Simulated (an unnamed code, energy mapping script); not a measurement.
# EuAl2Ga2: exchange couplings from total energies

How strongly do the moments of EuAl2Ga2 couple under PBEsol+U (7.2 eV)? The plan is to run several orders and fit a Heisenberg model.

Program: the unnamed code. Level of theory: PBEsol with U = 7.2 eV on Eu f, ortho-atomic projectors, ortho-atomic projectors, high accuracy preset; plane waves, U on orthogonalised atomic orbitals unless named otherwise, collinear spin, no spin–orbit coupling. Results are calculated unless marked as measured.

Report form: the programs' logs are mostly left out.

## (1) The structure

It takes space group I4/mmm (No. 139, tetragonal). The conventional cell has a = 4.272 Å, b = 4.272 Å, c = 10.961 Å, α = 90.00°, β = 90.00°, γ = 90.00°. Nearest to Eu lie 8 Ga at 3.27 Å and 8 Al at 3.47 Å. Nearest to Al lie 4 Ga at 2.60 Å and 4 Al at 3.02 Å and 4 Eu at 3.47 Å. Nearest to Ga lie 1 Ga at 2.50 Å and 4 Al at 2.60 Å and 4 Eu at 3.27 Å. Farther neighbours are not listed.

The cell comes from a database of computed structures, and need not be the one that the compound takes in experiment.

A Hubbard U penalises fractional filling of the shell. It raises the cost of virtual hops to the neighbours, so couplings that rest on such hops usually weaken. Settings are also changed on purpose: ortho-atomic projectors, high accuracy preset.

## (2) Seed run in the crystal's own cell

A corrected shell can settle in several orbital fillings. One parallel run, with an occupation width a fifth wider than the orders use, therefore is to supply the occupation matrices. All orders start from them.

Input file input.yaml:

```yaml
crystal:
  lattice:
    - [-2.136152074, 2.136152074, 5.480605518]
    - [2.136152074, -2.136152074, 5.480605518]
    - [2.136152074, 2.136152074, -5.480605518]
  atoms:
    - { symbol: Eu, position: [0.0, 0.0, 0.0], spin: 7.0 }
    - { symbol: Al, position: [0.75, 0.25, 0.5] }
    - { symbol: Al, position: [0.25, 0.75, 0.5] }
    - { symbol: Ga, position: [0.61412168, 0.61412168, 0.0] }
    - { symbol: Ga, position: [0.38587832, 0.38587832, 0.0] }
magnetization:
  spin_polarized: true
kpoints:
  mp_grid: { grid: [10, 10, 10] }
hamiltonian:
  xc: pbesol
  hubbard:
    sites: [{ species: Eu, l: f, u_eff: 7.2 }]
    projectors: ortho-atomic
scf:
  occupations: { method: fermi_dirac, width: 0.12 }
output:
  eigenvalues: true
accuracy: high
```

The run is started by

```sh
> dft run input.yaml --threads 4 --pin off --max-ram 8192MiB --backend cpu --events-out ev --progress --plain --runs-dir out
```

Wall time 29 s (4 threads of Arm Neoverse V2, shared host); peak memory 0.92 GiB.

Numbers from this step:

```
final state                       : ferromagnetic
electrons in the corrected shells : 6.949 e
largest moment                    : 6.94 μB
```

## (3) Order 1: parallel, cell A of 10 atoms

Each cell gets its own parallel run on the same mesh, so that most of the mesh error cancels in the differences.

Input file input.yaml:

```yaml
crystal:
  lattice:
    - [4.272304148, 0.0, 0.0]
    - [-2.136152074, 2.136152074, 5.480605518]
    - [0.0, -8.544608296, 0.0]
  atoms:
    - { symbol: Eu, position: [0.0, 0.0, 0.5], spin: 7.0 }
    - { symbol: Eu, position: [0.0, 0.0, 0.0], spin: 7.0 }
    - { symbol: Al, position: [0.25, 0.5, 0.375] }
    - { symbol: Al, position: [0.25, 0.5, 0.875] }
    - { symbol: Al, position: [0.75, 0.5, 0.625] }
    - { symbol: Al, position: [0.75, 0.5, 0.125] }
    - { symbol: Ga, position: [0.61412168, 0.22824336, 0.80706084] }
    - { symbol: Ga, position: [0.61412168, 0.22824336, 0.30706084] }
    - { symbol: Ga, position: [0.38587832, 0.77175664, 0.69293916] }
    - { symbol: Ga, position: [0.38587832, 0.77175664, 0.19293916] }
magnetization:
  spin_polarized: true
kpoints:
  mp_grid: { grid: [8, 8, 4] }
hamiltonian:
  xc: pbesol
  hubbard:
    sites:
      - { species: Eu, l: f, u_eff: 7.2 }
      - { site: 0, l: f, u_eff: 7.2, starting_ns: [{ spin: up, occupation_matrix: eu1_major }, { spin: down, occupation_matrix: eu1_minor }] }
      - { site: 1, l: f, u_eff: 7.2, starting_ns: [{ spin: up, occupation_matrix: eu1_major }, { spin: down, occupation_matrix: eu1_minor }] }
    projectors: ortho-atomic
    occupation_matrices:
      eu1_major:
        matrix:
          - [0.993, 0.0, 0.0, 0.0, 0.0, 0.0, 0.0]
          - [0.0, 0.992, 0.0, 0.0, 0.0, 0.0, 0.0]
          - [0.0, 0.0, 0.992, 0.0, 0.0, 0.0, 0.0]
          - [0.0, 0.0, 0.0, 0.992, 0.0, 0.0, 0.0]
          - [0.0, 0.0, 0.0, 0.0, 0.988, 0.0, 0.0]
          - [0.0, 0.0, 0.0, 0.0, 0.0, 0.992, 0.0]
          - [0.0, 0.0, 0.0, 0.0, 0.0, 0.0, 0.992]
      eu1_minor:
        matrix:
          - [0.001, 0.0, 0.0, 0.0, 0.0, 0.0, 0.0]
          - [0.0, 0.001, 0.0, 0.0, 0.0, 0.0, 0.0]
          - [0.0, 0.0, 0.001, 0.0, 0.0, 0.0, 0.0]
          - [0.0, 0.0, 0.0, 0.001, 0.0, 0.0, 0.0]
          - [0.0, 0.0, 0.0, 0.0, 0.002, 0.0, 0.0]
          - [0.0, 0.0, 0.0, 0.0, 0.0, 0.001, 0.0]
          - [0.0, 0.0, 0.0, 0.0, 0.0, 0.0, 0.001]
scf:
  occupations: { method: fermi_dirac, width: 0.1 }
output:
  eigenvalues: true
accuracy: high
```

Wall time 58 s (4 threads); peak memory 2 GiB.

Spin moment in the sphere by atom:

```csv
atom,spin moment in the sphere (μB)
Eu1,6.94
Eu2,6.94
Al3,-0.01
Al4,-0.01
Al5,-0.01
Al6,-0.01
Ga7,-0.01
Ga8,-0.01
Ga9,-0.01
Ga10,-0.01
```

The run ends ferromagnetic.

## (4) Compensated +− start in cell A (10 atoms)

This order reverses 2 of the 4 neighbours at 4.27 Å, 4 of the 4 neighbours at 6.04 Å and 4 of the 8 neighbours at 6.26 Å, counted for an average magnetic atom.

input.yaml: that of step 3 with these lines changed.

```diff
@@ -7,3 +7,3 @@
     - { symbol: Eu, position: [0.0, 0.0, 0.5], spin: 7.0 }
-    - { symbol: Eu, position: [0.0, 0.0, 0.0], spin: 7.0 }
+    - { symbol: Eu, position: [0.0, 0.0, 0.0], spin: -7.0 }
     - { symbol: Al, position: [0.25, 0.5, 0.375] }
@@ -26,3 +26,3 @@
       - { site: 0, l: f, u_eff: 7.2, starting_ns: [{ spin: up, occupation_matrix: eu1_major }, { spin: down, occupation_matrix: eu1_minor }] }
-      - { site: 1, l: f, u_eff: 7.2, starting_ns: [{ spin: up, occupation_matrix: eu1_major }, { spin: down, occupation_matrix: eu1_minor }] }
+      - { site: 1, l: f, u_eff: 7.2, starting_ns: [{ spin: up, occupation_matrix: eu1_minor }, { spin: down, occupation_matrix: eu1_major }] }
     projectors: ortho-atomic
```

Run time: 36 s. Hardware: 4 threads; peak memory 2 GiB.

Spin moment in the sphere by atom:

| atom | spin moment in the sphere (μB) |
| --- | --- |
| Eu1 | 6.94 |
| Eu2 | -6.94 |
| Al3 | 0.00 |
| Al4 | 0.00 |
| Al5 | 0.00 |
| Al6 | 0.00 |
| Ga7 | 0.00 |
| Ga8 | 0.00 |
| Ga9 | 0.00 |
| Ga10 | 0.00 |

The run ends antiferromagnetic, 0.58 meV a magnetic atom above the parallel order of its cell (energies taken at zero occupation width, not the printed F).

## (5) Run 3 (parallel; cell B, 10 atoms)

A new cell needs its own zero of energy.

This run holds the same structure in another cell (a 4.272 → 6.042 Å, b 6.258 → 6.042 Å, c 8.545 → 6.258 Å, α 110.0 → 90.0°, β 90.0 → 118.9°, γ 110.0 → 90.0°).

Input file input.yaml:

```yaml
crystal:
  lattice:
    - [-4.272304148, 4.272304148, 0.0]
    - [4.272304148, 4.272304148, 0.0]
    - [2.136152074, -2.136152074, -5.480605518]
  atoms:
    - { symbol: Eu, position: [0.0, 0.0, 0.0], spin: 7.0 }
    - { symbol: Eu, position: [0.5, 0.5, 0.0], spin: 7.0 }
    - { symbol: Al, position: [0.0, 0.25, 0.5] }
    - { symbol: Al, position: [0.5, 0.75, 0.5] }
    - { symbol: Al, position: [0.5, 0.25, 0.5] }
    - { symbol: Al, position: [0.0, 0.75, 0.5] }
    - { symbol: Ga, position: [0.38587832, 0.0, 0.77175664] }
    - { symbol: Ga, position: [0.88587832, 0.5, 0.77175664] }
    - { symbol: Ga, position: [0.61412168, 0.0, 0.22824336] }
    - { symbol: Ga, position: [0.11412168, 0.5, 0.22824336] }
magnetization:
  spin_polarized: true
kpoints:
  mp_grid: { grid: [6, 5, 6] }
hamiltonian:
  xc: pbesol
  hubbard:
    sites:
      - { species: Eu, l: f, u_eff: 7.2 }
      - { site: 0, l: f, u_eff: 7.2, starting_ns: [{ spin: up, occupation_matrix: eu1_major }, { spin: down, occupation_matrix: eu1_minor }] }
      - { site: 1, l: f, u_eff: 7.2, starting_ns: [{ spin: up, occupation_matrix: eu1_major }, { spin: down, occupation_matrix: eu1_minor }] }
    projectors: ortho-atomic
    occupation_matrices:
      eu1_major:
        matrix:
          - [0.993, 0.0, 0.0, 0.0, 0.0, 0.0, 0.0]
          - [0.0, 0.992, 0.0, 0.0, 0.0, 0.0, 0.0]
          - [0.0, 0.0, 0.992, 0.0, 0.0, 0.0, 0.0]
          - [0.0, 0.0, 0.0, 0.992, 0.0, 0.0, 0.0]
          - [0.0, 0.0, 0.0, 0.0, 0.988, 0.0, 0.0]
          - [0.0, 0.0, 0.0, 0.0, 0.0, 0.992, 0.0]
          - [0.0, 0.0, 0.0, 0.0, 0.0, 0.0, 0.992]
      eu1_minor:
        matrix:
          - [0.001, 0.0, 0.0, 0.0, 0.0, 0.0, 0.0]
          - [0.0, 0.001, 0.0, 0.0, 0.0, 0.0, 0.0]
          - [0.0, 0.0, 0.001, 0.0, 0.0, 0.0, 0.0]
          - [0.0, 0.0, 0.0, 0.001, 0.0, 0.0, 0.0]
          - [0.0, 0.0, 0.0, 0.0, 0.002, 0.0, 0.0]
          - [0.0, 0.0, 0.0, 0.0, 0.0, 0.001, 0.0]
          - [0.0, 0.0, 0.0, 0.0, 0.0, 0.0, 0.001]
scf:
  occupations: { method: fermi_dirac, width: 0.1 }
output:
  eigenvalues: true
accuracy: high
```

It took 29 s on 4 threads; peak memory 1.4 GiB.

The run ends ferromagnetic. For each magnetic atom its energy differs from the parallel run of the first cell by 5.17 meV, an error that one common reference would have brought in.

## (6) Order 4: compensated +−, cell B of 10 atoms

This order reverses 4 of the 4 neighbours at 4.27 Å, 0 of the 4 neighbours at 6.04 Å and 4 of the 8 neighbours at 6.26 Å, counted for an average magnetic atom.

input.yaml: that of step 5 with these lines changed.

```diff
@@ -7,3 +7,3 @@
     - { symbol: Eu, position: [0.0, 0.0, 0.0], spin: 7.0 }
-    - { symbol: Eu, position: [0.5, 0.5, 0.0], spin: 7.0 }
+    - { symbol: Eu, position: [0.5, 0.5, 0.0], spin: -7.0 }
     - { symbol: Al, position: [0.0, 0.25, 0.5] }
@@ -26,3 +26,3 @@
       - { site: 0, l: f, u_eff: 7.2, starting_ns: [{ spin: up, occupation_matrix: eu1_major }, { spin: down, occupation_matrix: eu1_minor }] }
-      - { site: 1, l: f, u_eff: 7.2, starting_ns: [{ spin: up, occupation_matrix: eu1_major }, { spin: down, occupation_matrix: eu1_minor }] }
+      - { site: 1, l: f, u_eff: 7.2, starting_ns: [{ spin: up, occupation_matrix: eu1_minor }, { spin: down, occupation_matrix: eu1_major }] }
     projectors: ortho-atomic
```

Elapsed: 16 s, on 4 threads; peak memory 1.3 GiB.

The run ends antiferromagnetic, 2.28 meV a magnetic atom above the parallel order of its cell (energies taken at zero occupation width, not the printed F).

## (7) Order 5: parallel, cell C of 10 atoms

The parallel order again, as the reference for this cell.

This run holds the same structure in another cell (a 6.042 → 4.272 Å, b 6.042 → 4.272 Å, c 6.258 → 10.961 Å, β 118.9 → 90.0°).

Input file input.yaml:

```yaml
crystal:
  lattice:
    - [0.0, -4.272304148, 0.0]
    - [-4.272304148, 0.0, 0.0]
    - [0.0, 0.0, -10.961211036]
  atoms:
    - { symbol: Eu, position: [0.5, 0.5, 0.5], spin: 7.0 }
    - { symbol: Eu, position: [0.0, 0.0, 0.0], spin: 7.0 }
    - { symbol: Al, position: [0.0, 0.5, 0.25] }
    - { symbol: Al, position: [0.5, 0.0, 0.75] }
    - { symbol: Al, position: [0.5, 0.0, 0.25] }
    - { symbol: Al, position: [0.0, 0.5, 0.75] }
    - { symbol: Ga, position: [0.5, 0.5, 0.88587832] }
    - { symbol: Ga, position: [0.0, 0.0, 0.38587832] }
    - { symbol: Ga, position: [0.5, 0.5, 0.11412168] }
    - { symbol: Ga, position: [0.0, 0.0, 0.61412168] }
magnetization:
  spin_polarized: true
kpoints:
  mp_grid: { grid: [7, 7, 3] }
hamiltonian:
  xc: pbesol
  hubbard:
    sites:
      - { species: Eu, l: f, u_eff: 7.2 }
      - { site: 0, l: f, u_eff: 7.2, starting_ns: [{ spin: up, occupation_matrix: eu1_major }, { spin: down, occupation_matrix: eu1_minor }] }
      - { site: 1, l: f, u_eff: 7.2, starting_ns: [{ spin: up, occupation_matrix: eu1_major }, { spin: down, occupation_matrix: eu1_minor }] }
    projectors: ortho-atomic
    occupation_matrices:
      eu1_major:
        matrix:
          - [0.993, 0.0, 0.0, 0.0, 0.0, 0.0, 0.0]
          - [0.0, 0.992, 0.0, 0.0, 0.0, 0.0, 0.0]
          - [0.0, 0.0, 0.992, 0.0, 0.0, 0.0, 0.0]
          - [0.0, 0.0, 0.0, 0.992, 0.0, 0.0, 0.0]
          - [0.0, 0.0, 0.0, 0.0, 0.988, 0.0, 0.0]
          - [0.0, 0.0, 0.0, 0.0, 0.0, 0.992, 0.0]
          - [0.0, 0.0, 0.0, 0.0, 0.0, 0.0, 0.992]
      eu1_minor:
        matrix:
          - [0.001, 0.0, 0.0, 0.0, 0.0, 0.0, 0.0]
          - [0.0, 0.001, 0.0, 0.0, 0.0, 0.0, 0.0]
          - [0.0, 0.0, 0.001, 0.0, 0.0, 0.0, 0.0]
          - [0.0, 0.0, 0.0, 0.001, 0.0, 0.0, 0.0]
          - [0.0, 0.0, 0.0, 0.0, 0.002, 0.0, 0.0]
          - [0.0, 0.0, 0.0, 0.0, 0.0, 0.001, 0.0]
          - [0.0, 0.0, 0.0, 0.0, 0.0, 0.0, 0.001]
scf:
  occupations: { method: fermi_dirac, width: 0.1 }
output:
  eigenvalues: true
accuracy: high
```

Run time: 12 s. Hardware: 4 threads; peak memory 0.99 GiB; 46 s of CPU time.

The run ends ferromagnetic. For each magnetic atom its energy differs from the parallel run of the first cell by -14.48 meV, an error that one common reference would have brought in.

## (8) Compensated +− start in cell C (10 atoms)

This order reverses 0 of the 4 neighbours at 4.27 Å, 0 of the 4 neighbours at 6.04 Å and 8 of the 8 neighbours at 6.26 Å, counted for an average magnetic atom.

input.yaml: that of step 7 with these lines changed.

```diff
@@ -7,3 +7,3 @@
     - { symbol: Eu, position: [0.5, 0.5, 0.5], spin: 7.0 }
-    - { symbol: Eu, position: [0.0, 0.0, 0.0], spin: 7.0 }
+    - { symbol: Eu, position: [0.0, 0.0, 0.0], spin: -7.0 }
     - { symbol: Al, position: [0.0, 0.5, 0.25] }
@@ -26,3 +26,3 @@
       - { site: 0, l: f, u_eff: 7.2, starting_ns: [{ spin: up, occupation_matrix: eu1_major }, { spin: down, occupation_matrix: eu1_minor }] }
-      - { site: 1, l: f, u_eff: 7.2, starting_ns: [{ spin: up, occupation_matrix: eu1_major }, { spin: down, occupation_matrix: eu1_minor }] }
+      - { site: 1, l: f, u_eff: 7.2, starting_ns: [{ spin: up, occupation_matrix: eu1_minor }, { spin: down, occupation_matrix: eu1_major }] }
     projectors: ortho-atomic
```

Elapsed: 7.2 s, on 4 threads; peak memory 0.97 GiB.

The run ends antiferromagnetic, 0.87 meV a magnetic atom below the parallel order of its cell (energies taken at zero occupation width, not the printed F).

## (9) Parallel start in cell D (15 atoms)

Input file input.yaml:

```yaml
crystal:
  lattice:
    - [4.272304148, -4.272304148, 0.0]
    - [2.136152074, -2.136152074, -5.480605518]
    - [8.544608296, 4.272304148, 0.0]
  atoms:
    - { symbol: Eu, position: [0.0, 0.0, 0.0], spin: 7.0 }
    - { symbol: Eu, position: [0.333333333, 0.0, 0.333333333], spin: 7.0 }
    - { symbol: Eu, position: [0.666666667, 0.0, 0.666666667], spin: 7.0 }
    - { symbol: Al, position: [0.916666667, 0.5, 0.166666667] }
    - { symbol: Al, position: [0.25, 0.5, 0.5] }
    - { symbol: Al, position: [0.583333333, 0.5, 0.833333333] }
    - { symbol: Al, position: [0.416666667, 0.5, 0.166666667] }
    - { symbol: Al, position: [0.75, 0.5, 0.5] }
    - { symbol: Al, position: [0.083333333, 0.5, 0.833333333] }
    - { symbol: Ga, position: [0.61412168, 0.77175664, 0.0] }
    - { symbol: Ga, position: [0.947455013, 0.77175664, 0.333333333] }
    - { symbol: Ga, position: [0.280788347, 0.77175664, 0.666666667] }
    - { symbol: Ga, position: [0.38587832, 0.22824336, 0.0] }
    - { symbol: Ga, position: [0.719211653, 0.22824336, 0.333333333] }
    - { symbol: Ga, position: [0.052544987, 0.22824336, 0.666666667] }
magnetization:
  spin_polarized: true
kpoints:
  mp_grid: { grid: [6, 6, 6] }
hamiltonian:
  xc: pbesol
  hubbard:
    sites:
      - { species: Eu, l: f, u_eff: 7.2 }
      - { site: 0, l: f, u_eff: 7.2, starting_ns: [{ spin: up, occupation_matrix: eu1_major }, { spin: down, occupation_matrix: eu1_minor }] }
      - { site: 1, l: f, u_eff: 7.2, starting_ns: [{ spin: up, occupation_matrix: eu1_major }, { spin: down, occupation_matrix: eu1_minor }] }
      - { site: 2, l: f, u_eff: 7.2, starting_ns: [{ spin: up, occupation_matrix: eu1_major }, { spin: down, occupation_matrix: eu1_minor }] }
    projectors: ortho-atomic
    occupation_matrices:
      eu1_major:
        matrix:
          - [0.993, 0.0, 0.0, 0.0, 0.0, 0.0, 0.0]
          - [0.0, 0.992, 0.0, 0.0, 0.0, 0.0, 0.0]
          - [0.0, 0.0, 0.992, 0.0, 0.0, 0.0, 0.0]
          - [0.0, 0.0, 0.0, 0.992, 0.0, 0.0, 0.0]
          - [0.0, 0.0, 0.0, 0.0, 0.988, 0.0, 0.0]
          - [0.0, 0.0, 0.0, 0.0, 0.0, 0.992, 0.0]
          - [0.0, 0.0, 0.0, 0.0, 0.0, 0.0, 0.992]
      eu1_minor:
        matrix:
          - [0.001, 0.0, 0.0, 0.0, 0.0, 0.0, 0.0]
          - [0.0, 0.001, 0.0, 0.0, 0.0, 0.0, 0.0]
          - [0.0, 0.0, 0.001, 0.0, 0.0, 0.0, 0.0]
          - [0.0, 0.0, 0.0, 0.001, 0.0, 0.0, 0.0]
          - [0.0, 0.0, 0.0, 0.0, 0.002, 0.0, 0.0]
          - [0.0, 0.0, 0.0, 0.0, 0.0, 0.001, 0.0]
          - [0.0, 0.0, 0.0, 0.0, 0.0, 0.0, 0.001]
scf:
  occupations: { method: fermi_dirac, width: 0.1 }
output:
  eigenvalues: true
accuracy: high
```

Elapsed: 1.8 min, on 4 threads; peak memory 2.9 GiB; 6.7 min of CPU time.

The run ends ferromagnetic. For each magnetic atom its energy differs from the parallel run of the first cell by 3.77 meV, an error that one common reference would have brought in.

## (10) Run 8 (uncompensated ++−; cell D, 15 atoms)

This order reverses 2.67 of the 4 neighbours at 4.27 Å, 1.33 of the 4 neighbours at 6.04 Å and 2.67 of the 8 neighbours at 6.26 Å, counted for an average magnetic atom.

input.yaml: that of step 9 with these lines changed.

```diff
@@ -8,3 +8,3 @@
     - { symbol: Eu, position: [0.333333333, 0.0, 0.333333333], spin: 7.0 }
-    - { symbol: Eu, position: [0.666666667, 0.0, 0.666666667], spin: 7.0 }
+    - { symbol: Eu, position: [0.666666667, 0.0, 0.666666667], spin: -7.0 }
     - { symbol: Al, position: [0.916666667, 0.5, 0.166666667] }
@@ -32,3 +32,3 @@
       - { site: 1, l: f, u_eff: 7.2, starting_ns: [{ spin: up, occupation_matrix: eu1_major }, { spin: down, occupation_matrix: eu1_minor }] }
-      - { site: 2, l: f, u_eff: 7.2, starting_ns: [{ spin: up, occupation_matrix: eu1_major }, { spin: down, occupation_matrix: eu1_minor }] }
+      - { site: 2, l: f, u_eff: 7.2, starting_ns: [{ spin: up, occupation_matrix: eu1_minor }, { spin: down, occupation_matrix: eu1_major }] }
     projectors: ortho-atomic
```

Wall time 82 s (4 threads); peak memory 2.8 GiB; 5.4 min of CPU time.

The run ends ferrimagnetic, 2.82 meV a magnetic atom above the parallel order of its cell (energies taken at zero occupation width, not the printed F).

(Continued in part 2 of 2.)

[Logs and program files are shortened in this print: banners, set-up blocks, solver, clock and traceback lines can be left out without a mark of their own.]

[Logs are printed without paths, hosts, clocks, repeated set-up lines and the standing remarks that a program may print on its own settings, such as how far it seeks lower states.]

[Hosts, paths, dates, database ids (printed as entryN), source tags and the programs' standing remarks are cut or masked in the printed files.]

[Where a cell is said to come from a database of computed structures, the database is the Materials Project.]
